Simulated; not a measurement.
# Quasiparticle gap of Ge3N4 (P6_3/m), part 2 of 2

How far does one-shot GW move the PBE gap of Ge3N4 (P6_3/m)?

PBE, then G0W0 on it, plane waves, PAW. Known limits of the many-body steps: finite bands, screening cutoff and k mesh; no spin-orbit coupling in G0W0.

So far. Step 2 (Bands along the symmetry lines): Over mesh and path the gap is 2.161 eV, direct, at k = Γ.

In doubt: masses and optical values from hybrid runs of this build are listed as unsure (in some of the runs), which bears on the screening that GW takes from such a start.

### 3. G0W0 on the 3×3×4 mesh

G0W0 replaces the xc potential by a self-energy built once from the orbitals of the start. Levels are corrected in the window of bands that the input names, at points of the mesh.

This step: G0W0 on PBE, plane waves, PAW.

input.yaml reads:

```yaml
crystal:
  lattice:
    - [8.0509314886, 0.0, 0.0]
    - [-4.0254657443, 6.9723111933, 0.0]
    - [0.0, 0.0, 3.08352139]
  atoms:
    - { symbol: Ge, position: [0.8291483, 0.2354845, 0.75] }
    - { symbol: Ge, position: [0.5936638, 0.8291483, 0.25] }
    - { symbol: Ge, position: [0.2354845, 0.4063362, 0.25] }
    - { symbol: Ge, position: [0.7645155, 0.5936638, 0.75] }
    - { symbol: Ge, position: [0.4063362, 0.1708517, 0.75] }
    - { symbol: Ge, position: [0.1708517, 0.7645155, 0.25] }
    - { symbol: "N", position: [0.66666667, 0.33333333, 0.75] }
    - { symbol: "N", position: [0.33333333, 0.66666667, 0.25] }
    - { symbol: "N", position: [0.6696316, 0.97271698, 0.75] }
    - { symbol: "N", position: [0.69691462, 0.6696316, 0.25] }
    - { symbol: "N", position: [0.97271698, 0.30308538, 0.25] }
    - { symbol: "N", position: [0.02728302, 0.69691462, 0.75] }
    - { symbol: "N", position: [0.3303684, 0.02728302, 0.25] }
    - { symbol: "N", position: [0.30308538, 0.3303684, 0.75] }
kpoints:
  mp_grid: { grid: [3, 3, 4] }
hamiltonian:
  xc: pbe
scf:
  occupations: { method: fixed }
gw:
  n_empty_bands: 795
  ecut_chi: 160.0
  qp_bands: [v4, c4]
  qp_kpoints: band_edges
  screening: { model: contour_deformation }
```

On the command line:

```console
dft run input.yaml --threads 2 --pin off --max-ram 92160MiB --backend cuda --events-out ev --progress --plain --runs-dir out --devices 1 --max-vram 13GiB  # rebuilt from the run's record
```

Numbers of over 12 decimals in the logs are rounded to 6 here.

Log:

```text
GPUs: using 1 of 1 available (devices: 1).
[...]
GPU FFT provider: cuFFT
GPU libraries: cuBLAS 13.8.2, cuFFT 12.4.0, cuSOLVER 12.3.4
Crystal: 14 atoms, lattice volume = 173.089 Å³
Basis set: ecut = 420 eV, 3377 PW (Γ)
Bands: 76, of which v1, the nominal top of the filled ones, is band 62 counted from 1 (61 counted from 0)
Symmetry: 12 space group operations
[...]
k-points: 9 of 36
[...]
GPU buffer pool allocated for 69984 grid points (all kernels)
[...]
SCF iter   1: F=—  HF=-28841.838718 eV  |F-HF|=—  |Δ(HF+E_count)|=         —  Δρ=2.52e-3  dr2=1.18e-2  ethr=1.77e-3  ⟨swp⟩=5.0  Hψ=2261  notcnv=0  defer=99
[...]
SCF iter   8: F=-28841.831923 eV  HF=-28841.831923 eV  |F-HF|=7.08e-8  |Δ(HF+E_count)|=   6.06e-7  Δρ=3.17e-6  dr2=1.90e-8  ethr=8.06e-11  ⟨swp⟩=10.2  Hψ=2469  notcnv=0
SCF 1 converged in 8 iterations: F = -28841.831923 eV  dr2 = 1.90e-8
[...]
NSCF: frozen V_eff on 9 k-points
the band table was solved once the SCF had ended and its energy, with any forces and stress, was formed, with the checks that follow a solve (2562 applications of the Hamiltonian). They found nothing against the state; the energy, forces and stress were not computed again (output.eigenvalues in the input reference)
[...]
G₀W₀ screening: q 1/9
[... further progress lines ...]
[...]
SCF converged after 8 iterations
Free energy (F): -28841.831923 eV
[...]
Internal energy: -28841.831923 eV  (E = F + TS)
E sigma→0 (E₀):  -28841.831923 eV
Fermi energy:    8.881377 eV
[...]
--- Band table (eV; the first three rows and the last of 9) ---
  k-point 0: bands = [... 58 lower, 8.0253, 8.4371, 8.6549, 8.8814, 11.0421, 12.3862, 12.3862, 12.5878, ... 10 higher]
  k-point 1: bands = [... 58 lower, 7.7475, 7.9019, 7.9019, 8.7319, 13.1145, 13.5378, 13.5378, 14.9111, ... 10 higher]
  k-point 2: bands = [... 58 lower, 7.6779, 7.6779, 7.6779, 7.6779, 13.2576, 13.2576, 13.2576, 13.2576, ... 10 higher]
  k-point 8: bands = [... 58 lower, 7.8569, 7.8569, 7.9245, 7.9245, 12.9077, 12.9077, 13.9287, 13.9287, ... 10 higher]
--- G₀W₀: contour deformation, 6 samples at zero and on the imaginary axis and 1 off it, 36 q-points, 795 empty bands' worth ---
  eigenvalues of the whole cell's RPA ε∞ on this k-mesh (on a slab, of 1 + 4πα/V) = 4.8739, 4.8739, 5.4962; static W/v taken at q = 0 is 0.190449
  bands read: the sum over 857 bands ends inside a degenerate multiplet in 4 slots, whose members it reads at an even weight; the widest, k=2: bands 855 to 858 (counted from 1) at 3/4 each
  gw.qp_kpoints: band_edges: 8 of 9 stored k-points solved, in 1 pass; an edge of the gap read off the rows below is read off those points alone
    valence top: of the k-points left out ik 7 came nearest to being solved in a further pass, in band 62 (counted from 1, as in the quasiparticle table): it holds the edge there only if its correction is more favourable than any solved in that band by at least 0.673 eV; those differ by 0.151 eV
    conduction bottom: of the k-points left out ik 7 came nearest to being solved in a further pass, in band 63 (counted from 1, as in the quasiparticle table): it holds the edge there only if its correction is more favourable than any solved in that band by at least 2.100 eV; those differ by 0.347 eV
    ik  band        ε_KS         Σx   Σc(E_QP)       V_xc       Z   E_QP_lin       E_QP  E_QP is
     0    59      8.0253   -22.3769     3.0653   -18.5388  0.7721     7.2456     7.2524  root
     0    60      8.4371   -21.9492     3.4571   -17.7010  0.7637     7.6382     7.6461  root
     0    61      8.6549   -22.3035     3.4230   -18.1167  0.7644     7.8835     7.8910  root
     0    62      8.8814   -22.5094     3.5097   -18.2448  0.7634     8.1193     8.1264  root
     0    63     11.0421   -12.8493    -4.0732   -17.6456  0.8046    11.7691    11.7652  root
     0    64     12.3862   -11.1136    -4.5109   -16.3547  0.8075    13.1213    13.1164  root
     0    65     12.3862   -11.1136    -4.5109   -16.3547  0.8075    13.1213    13.1164  root
     0    66     12.5878    -9.5351    -4.5236   -14.6742  0.8170    13.2068    13.2032  root
     1    59      7.7475   -21.8804     3.3963   -17.6315  0.7658     6.8852     6.8949  root
     1    60      7.9019   -21.8694     3.3544   -17.6725  0.7670     7.0502     7.0594  root
     1    61      7.9019   -21.8694     3.3544   -17.6725  0.7670     7.0502     7.0594  root
     1    62      8.7319   -22.0706     3.4477   -17.8554  0.7644     7.9572     7.9644  root
     1    63     13.1145   -12.9393    -4.5435   -18.3686  0.7931    14.0079    14.0002  root
     1    64     13.5378   -10.8123    -4.7017   -16.2738  0.8050    14.3034    14.2976  root
     1    65     13.5378   -10.8123    -4.7017   -16.2738  0.8050    14.3034    14.2976  root
     1    66     14.9111   -10.7711    -5.0860   -16.6986  0.7932    15.7610    15.7526  root
     2    59      7.6779   -21.5898     3.6608   -17.0232  0.7609     6.7601     6.7721  root
     2    60      7.6779   -21.5898     3.6608   -17.0232  0.7609     6.7601     6.7721  root
     2    61      7.6779   -21.5898     3.6608   -17.0232  0.7609     6.7601     6.7721  root
     2    62      7.6779   -21.5898     3.6608   -17.0232  0.7609     6.7601     6.7721  root
     2    63     13.2576    -9.4157    -4.3969   -14.3518  0.8168    13.7993    13.7967  root
     2    64     13.2576    -9.4157    -4.3969   -14.3518  0.8168    13.7993    13.7967  root
     2    65     13.2576    -9.4157    -4.3969   -14.3518  0.8168    13.7993    13.7967  root
     2    66     13.2576    -9.4157    -4.3969   -14.3518  0.8168    13.7993    13.7967  root
     3    59      7.8818   -22.0212     3.2207   -17.9882  0.7689     7.0613     7.0695  root
     3    60      8.3925   -22.0913     3.3359   -17.9773  0.7661     7.6071     7.6144  root
     3    61      8.7288   -22.3770     3.4499   -18.1661  0.7641     7.9605     7.9678  root
     3    62      8.8534   -22.4895     3.4968   -18.2371  0.7636     8.0906     8.0978  root
     3    63     11.8663   -12.7753    -4.1853   -17.7222  0.8006    12.6328    12.6280  root
     3    64     12.3613   -11.0407    -4.4281   -16.1723  0.8076    13.0692    13.0647  root
     3    65     12.7183   -10.1499    -4.5303   -15.3534  0.8113    13.3958    13.3914  root
     3    66     12.7737   -10.3916    -4.5822   -15.6747  0.8093    13.4794    13.4745  root
     4    59      7.8043   -21.7802     3.5068   -17.4099  0.7635     6.9305     6.9409  root
     4    60      7.9393   -21.8407     3.4618   -17.5332  0.7644     7.0841     7.0937  root
     4    61      8.0321   -21.8436     3.4099   -17.6004  0.7654     7.1898     7.1989  root
     4    62      8.5143   -21.9839     3.4494   -17.7450  0.7644     7.7169     7.7248  root
     4    63     12.9598   -11.7776    -4.5450   -17.1118  0.8035    13.7549    13.7490  root
     4    64     13.6177   -10.9371    -4.6780   -16.3698  0.8015    14.3782    14.3724  root
     4    65     13.9104   -11.0318    -4.6809   -16.4979  0.8002    14.7023    14.6957  root
     4    66     14.4058   -11.1646    -4.9041   -16.9187  0.7950    15.2641    15.2558  root
[...]
6    63     12.4676   -11.8238    -4.3546   -16.9393  0.8021    13.2338    13.2285  root
     6    64     12.6768   -11.6190    -4.5707   -16.9831  0.8016    13.4763    13.4701  root
     6    65     12.6768   -11.6190    -4.5707   -16.9831  0.8016    13.4763    13.4701  root
     6    66     12.8292   -10.4139    -4.5099   -15.6043  0.8080    13.5142    13.5097  root
     8    59      7.8569   -21.6593     3.5363   -17.2421  0.7641     6.9654     6.9760  root
     8    60      7.8569   -21.6593     3.5363   -17.2421  0.7641     6.9654     6.9760  root
     8    61      7.9245   -21.5879     3.5686   -17.1523  0.7622     7.0472     7.0577  root
     8    62      7.9245   -21.5879     3.5686   -17.1523  0.7622     7.0472     7.0577  root
     8    63     12.9077   -10.9436    -4.5223   -16.1671  0.8116    13.6133    13.6088  root
     8    64     12.9077   -10.9436    -4.5223   -16.1671  0.8116    13.6133    13.6088  root
     8    65     13.9287   -10.8353    -4.6029   -16.2002  0.8052    14.6968    14.6908  root
     8    66     13.9287   -10.8353    -4.6029   -16.2002  0.8052    14.6968    14.6908  root
```

Run time: 39 s. Hardware: 1 × NVIDIA H100 80GB HBM3 (shared by 6 runs) with 2 threads of AMD EPYC 7R13 (Zen 3), shared host; peak memory 2.4 GiB; 58 s of CPU time.

This step gave:

```
bands summed                                    : 857
RPA ε∞ on this mesh (eigenvalues)               : 4.874, 4.874, 5.496
plane waves in the screening matrix             : 793
q-points in the mesh                            : 36
G0W0 gap over the corrected points              : 3.639 eV
k of the valence top                            : 0, 0, 0
k of the conduction bottom                      : 0, 0, 0
starting gap on the mesh                        : 2.161 eV
Z at the valence top                            : 0.7634
Z at the conduction bottom                      : 0.8046
least direct G0W0 gap over the corrected points : 3.639 eV
```

Over 8 of 9 irreducible mesh points the G0W0 gap is 3.639 eV, direct, at k = Γ. The PBE gap of this run on the mesh is 2.161 eV. The two states that bound the G0W0 gap lie that far apart at the start, so the correction of the gap is 3.639 − 2.161 = +1.478 eV. The start of this run differs from the step before in mesh (6×6×8 and 3×3×4).

Labels follow the order of the start: v1 is the top filled band, c1 the lowest empty one; levels that stay degenerate share a row, the window can cut a multiplet, doubted levels are not marked in this list, bands outside the window were not corrected, and the list may be a part of the corrected levels. Levels before and after the correction, in eV, zero at the valence-band top of each column:

```csv
,conduction bottom,valence top
Kohn-Sham,2.16,0.00
G0W0,3.64,0.00
```

```csv
,level,occupation,energy (eV)
Kohn-Sham,Γ v4,2,-0.856
Kohn-Sham,Γ v3,2,-0.444
Kohn-Sham,Γ v2,2,-0.226
Kohn-Sham,Γ v1,2,0.000
Kohn-Sham,Γ c1,0,2.161
Kohn-Sham,Γ c2-c3,0,3.505
Kohn-Sham,Γ c4,0,3.706
G0W0,Γ v4,2,-0.874
G0W0,Γ v3,2,-0.480
G0W0,Γ v2,2,-0.235
G0W0,Γ v1,2,0.000
G0W0,Γ c1,0,3.639
G0W0,Γ c2-c3,0,4.990
G0W0,Γ c4,0,5.077
```

The parts of the quasiparticle energy for the two states that bound the G0W0 gap, in eV on the run's own scale (QP = start + Σx + Σc − Vxc, with Σc at the quasiparticle energy):

```csv
edge,k,band,start,Σx,Σc,Vxc,Z,QP
valence top,Γ,62,8.881,−22.509,3.510,−18.245,0.763,8.126
conduction bottom,Γ,63,11.042,−12.849,−4.073,−17.646,0.805,11.765
```

### 4. Spin-orbit coupling

This run has two-component orbitals with spin-orbit coupling.

This step: DFT, PBE with spin-orbit coupling, plane waves, PAW.

Edit input.yaml of step 3 so:

```diff
@@ -21,3 +21,12 @@
 kpoints:
-  mp_grid: { grid: [3, 3, 4] }
+  mp_grid: { grid: [6, 6, 8] }
+  band_path:
+    path:
+      - [0.0, 0.0, 0.0]
+      - [0.5, 0.0, 0.0]
+      - [0.33333333, 0.33333333, 0.0]
+      - [0.0, 0.0, 0.5]
+      - [0.5, 0.0, 0.5]
+      - [0.33333333, 0.33333333, 0.5]
+    npoints: 1
 hamiltonian:
@@ -26,7 +35,11 @@
   occupations: { method: fixed }
-gw:
-  n_empty_bands: 795
-  ecut_chi: 160.0
-  qp_bands: [v4, c4]
-  qp_kpoints: band_edges
-  screening: { model: contour_deformation }
+  n_extra_bands: 16
+magnetization:
+  noncollinear: true
+  spin_orbit: true
+output:
+  eigenvalues: true
+  write_density: true
+  write_potential: true
+  elf: true
+  volumetric_format: npy
```

Log:

```text
[...]
GPUs: using 1 of 1 available (devices: 1).
[...]
non-collinear run that drives no moment, with spin-orbit: no starting moment large enough to seed its density (crystal.atoms[].spin), no starting occupations that ask for one, no magnetisation constraint and no magnetic field, so the semilocal B_xc is pinned to zero
[...]
GPU FFT provider: cuFFT
GPU libraries: cuBLAS 13.8.2, cuFFT 12.4.0, cuSOLVER 12.3.4
Crystal: 14 atoms, lattice volume = 173.089 Å³
Basis set: ecut = 420 eV, 3377 PW (Γ)
Bands: 140, of which v1, the nominal top of the filled ones, is band 124 counted from 1 (123 counted from 0)
Symmetry: 12 space group operations + 12 with time reversal
[...]
k-points: 40 of 288
Projection manifold: j_resolved (fully-relativistic pseudo-atomic orbitals)
[...]
GPU buffer pool allocated for 69984 grid points (all kernels)
[...]
SCF iter   1: F=—  HF=-28849.729564 eV  |F-HF|=—  |Δ(HF+E_count)|=         —  Δρ=1.22e-1  dr2=2.57e1  dr2_m=0.00e0 (ungated)  ethr=3.10e-3  |M|=0.00e0 ∫|m|=0.00e0 μB  |m|>n=0.0e0 m-floor=0.0e0 τ_xc=0.0e0  β_m=0.30  ⟨swp⟩=4.9  Hψ=11749  notcnv=0  defer=452
[...]
spin=Noncollinear: Resta preconditioning applied to the charge; magnetization (m_x, m_y, m_z) channels mix plain (no charge-response kernel on spin).
SCF iter   2: F=—  HF=-28844.002464 eV  |F-HF|=—  |Δ(HF+E_count)|=    5.73e0  Δρ=6.40e-2  dr2=6.49e0  dr2_m=0.00e0 (ungated)  ethr=3.10e-3  |M|=0.00e0 ∫|m|=0.00e0 μB  |m|>n=0.0e0 m-floor=0.0e0 τ_xc=0.0e0  β_m=0.44  ⟨swp⟩=2.1  Hψ=4651  notcnv=0  defer=440
[...]
SCF iter  10: F=-28842.509933 eV  HF=-28842.509933 eV  |F-HF|=1.07e-7  |Δ(HF+E_count)|=   4.26e-6  Δρ=5.01e-6  dr2=7.39e-8  dr2_m=0.00e0 (ungated)  ethr=8.06e-11  |M|=0.00e0 ∫|m|=0.00e0 μB  |m|>n=0.0e0 m-floor=0.0e0 τ_xc=0.0e0  ⟨swp⟩=10.3  Hψ=12550  notcnv=0
SCF 1 converged in 10 iterations: F = -28842.509933 eV  dr2 = 7.39e-8
[...]
SCF converged after 10 iterations
Magnetization: |M| = 0.0000 μB,  M = (+0.0000, +0.0000, +0.0000) μB
Absolute magnetization: 0.0000 μB (∫|m|)
  site 0: m = (+0.0000, +0.0000, +0.0000) μB, |m| = 0.0000 μB  (R = 0.76 Å)
  site 1: m = (+0.0000, +0.0000, +0.0000) μB, |m| = 0.0000 μB  (R = 0.76 Å)
  site 2: m = (+0.0000, +0.0000, +0.0000) μB, |m| = 0.0000 μB  (R = 0.76 Å)
  site 3: m = (+0.0000, +0.0000, +0.0000) μB, |m| = 0.0000 μB  (R = 0.76 Å)
  site 4: m = (+0.0000, +0.0000, +0.0000) μB, |m| = 0.0000 μB  (R = 0.76 Å)
  site 5: m = (+0.0000, +0.0000, +0.0000) μB, |m| = 0.0000 μB  (R = 0.76 Å)
  site 6: m = (+0.0000, +0.0000, +0.0000) μB, |m| = 0.0000 μB  (R = 0.76 Å)
  site 7: m = (+0.0000, +0.0000, +0.0000) μB, |m| = 0.0000 μB  (R = 0.76 Å)
  site 8: m = (+0.0000, +0.0000, +0.0000) μB, |m| = 0.0000 μB  (R = 0.76 Å)
  site 9: m = (+0.0000, +0.0000, +0.0000) μB, |m| = 0.0000 μB  (R = 0.76 Å)
  site 10: m = (+0.0000, +0.0000, +0.0000) μB, |m| = 0.0000 μB  (R = 0.76 Å)
  site 11: m = (+0.0000, +0.0000, +0.0000) μB, |m| = 0.0000 μB  (R = 0.76 Å)
  site 12: m = (+0.0000, +0.0000, +0.0000) μB, |m| = 0.0000 μB  (R = 0.76 Å)
  site 13: m = (+0.0000, +0.0000, +0.0000) μB, |m| = 0.0000 μB  (R = 0.76 Å)
Free energy (F): -28842.509933 eV
[...]
Internal energy: -28842.509933 eV  (E = F + TS)
E sigma→0 (E₀):  -28842.509933 eV
Fermi energy:    8.876638 eV
[...]
--- Band table (eV; the first three rows and the last of 40) ---
  k-point 0: bands = [... 120 lower, 8.6499, 8.6499, 8.8766, 8.8766, 11.0381, 11.0381, 12.3774, 12.3774, ... 12 higher]
  k-point 1: bands = [... 120 lower, 8.1959, 8.1959, 8.8349, 8.8349, 11.8464, 11.8464, 13.0288, 13.0288, ... 12 higher]
  k-point 2: bands = [... 120 lower, 7.8974, 7.8974, 8.7249, 8.7249, 13.1078, 13.1078, 13.5302, 13.5302, ... 12 higher]
  k-point 39: bands = [... 120 lower, 7.9177, 7.9177, 7.9190, 7.9190, 12.8995, 12.8995, 12.9076, 12.9076, ... 12 higher]
```

Wall time 9.4 s (1 × NVIDIA H100 80GB HBM3 (shared by 6 runs) with 2 threads); peak memory 1.6 GiB.

This step gave:

```yaml
gap: 2.161 eV
valence_top_at: Γ
conduction_bottom_at: Γ
least_direct_gap: 2.161 eV
```

Over mesh and listed points the gap is 2.161 eV, direct, at k = Γ. PBE+SOC against PBE: 2.161 − 2.161 = +0.000 eV, with the same mesh, set of files (read in its fully relativistic form for the spin-orbit run) and cutoff, and both edges at the same k points. The spin-orbit run sees mesh and listed points alone, so its gap is an upper bound: the coupling can move an edge off these points, and the change over the zone, its sign included where it is small, is not known.

### 5. Side by side

Each gap is the least one over the points named; times are wall times on shared hosts, not benchmarks. A G0W0 time includes the run's own self-consistent start. Runs with listed points see these and the mesh alone, so an edge that moves elsewhere is missed. Rows marked * are further runs, not shown as steps, whose inputs differ from the G0W0 step on the same start in the columns given; solver thresholds can differ too.

```csv
level,mesh,"files, cutoff","bands summed, screening",points,gap (eV),valence top,conduction bottom,least direct gap (eV),time
PBE,6×6×8,"soft_2 PAW, 420 eV",-,mesh and path,2.161,Γ,Γ,2.161,7.8 s
PBE+SOC,6×6×8,"soft_2 PAW, 420 eV",-,mesh and listed points,2.161,Γ,Γ,2.161,9.4 s
G0W0@PBE*,3×3×4,"soft_2 PAW, 420 eV","192, 48 eV",8 of 9 irreducible mesh points,3.471,Γ,Γ,3.471,8.4 s
G0W0@PBE*,3×3×4,"soft_2 PAW, 420 eV","431, 96 eV",8 of 9 irreducible mesh points,3.642,Γ,Γ,3.642,18 s
G0W0@PBE,3×3×4,"soft_2 PAW, 420 eV","857, 160 eV",8 of 9 irreducible mesh points,3.639,Γ,Γ,3.639,39 s
G0W0@PBE*,3×3×4,"soft_2 PAW, 420 eV","431, 96 eV, plasmon pole",8 of 9 irreducible mesh points,3.643,Γ,Γ,3.643,26 s
```

### 6. Outcome

```json
{"PBE gap over mesh and path": "2.161 eV, direct, at k = Γ", "G0W0@PBE gap over 8 of 9 irreducible mesh points": "3.639 eV, direct, at k = Γ", "PBE+SOC gap over mesh and listed points": "2.161 eV", "GW settings": "3×3×4 mesh, 795 empty bands, screening to 160 eV", "known limits": "finite bands, screening cutoff and k mesh; no spin-orbit coupling in G0W0"}
```

Over 8 of 9 irreducible mesh points the G0W0 gap is 3.639 eV, direct, at k = Γ. The PBE gap of this run on the mesh is 2.161 eV. The two states that bound the G0W0 gap lie that far apart at the start, so the correction of the gap is 3.639 − 2.161 = +1.478 eV. The valence state moves by 8.126 − 8.881 = −0.755 eV and the conduction state by 11.765 − 11.042 = +0.723 eV, on the run's own scale; with 192 bands the edge states move by −0.082 and +1.228 eV, so the split between the edges depends on the bands and cutoff. Both edges that PBE shows over mesh and path lie at k points where levels were corrected. Levels at other points were not corrected, so a lower G0W0 gap elsewhere in the zone is not ruled out. From 192 bands and 48 eV to 857 bands and 160 eV the gap moves by 3.639 − 3.471 = +0.168 eV (rung by rung 3.471, 3.642, 3.639 eV); bands and screening cutoff rise together, so their parts are not told apart. The gap turns back along the series (3.471, 3.642, 3.639 eV), so no line is drawn and the limit is not known. With the plasmon pole model in place of the contour deformation model and all else as in the G0W0@PBE row with 431 bands, the gap differs by 3.643 − 3.642 = +0.001 eV. G0W0 on other starts in this series, not shown as steps and not all at these settings: 4.310 eV on HSE06 (3×3×4, soft_2 PAW, 431 bands, 96 eV) and 4.519 eV on PBE0 (3×3×4, soft_2 PAW, 431 bands, 96 eV). PBE+SOC against PBE: 2.161 − 2.161 = +0.000 eV, with the same mesh, set of files (read in its fully relativistic form for the spin-orbit run) and cutoff, and both edges at the same k points. The spin-orbit run sees mesh and listed points alone, so its gap is an upper bound: the coupling can move an edge off these points, and the change over the zone, its sign included where it is small, is not known. What spin-orbit coupling does to the G0W0 levels was not computed, so no sum with the G0W0 gap is formed. The G0W0 runs are scalar-relativistic. No pair of G0W0 runs that differ in the mesh alone is shown (3×3×4 is a supercell whose nearest images lie 12 Å apart), so the error from the mesh is not known here. G0W0@PBE runs of this series with other atomic data on the same mesh, not shown as steps, give 3.665 eV (hard PAW, 870 eV, 431 bands, screening to 96 eV; the table's row with the same empty bands and screening cutoff has 3.642 eV); where bands and cutoffs differ too, the part of the files is not isolated.

[Paths, hosts, dates, memory and timing lines, banners, echoed tables and standing remarks are left out of the program output.]

[Logs are printed without paths, hosts, clocks, repeated set-up lines and the standing remarks that a program may print on its own settings, such as how far it seeks lower states.]

[Runs of the session that timed out or met a known fault of the program may be left out.]

[Cells called generated may have been cut or substituted from an entry of the Crystallography Open Database or the Materials Project.]

[Hosts, paths, dates, database ids (printed as entryN), source tags and the programs' standing remarks are cut or masked in the printed files.]

[Where an RPA ε∞ is given, it is that of the G0W0 mesh and is not shown converged in it. Names of k-points follow the symmetry that the program found, which can be lower than the space group named. Band edges on a path are those of the sampled points; other points can move an edge, and change direct to indirect where valleys lie close.]

[Hybrid gaps are those of their k-mesh and are not shown converged in it.]
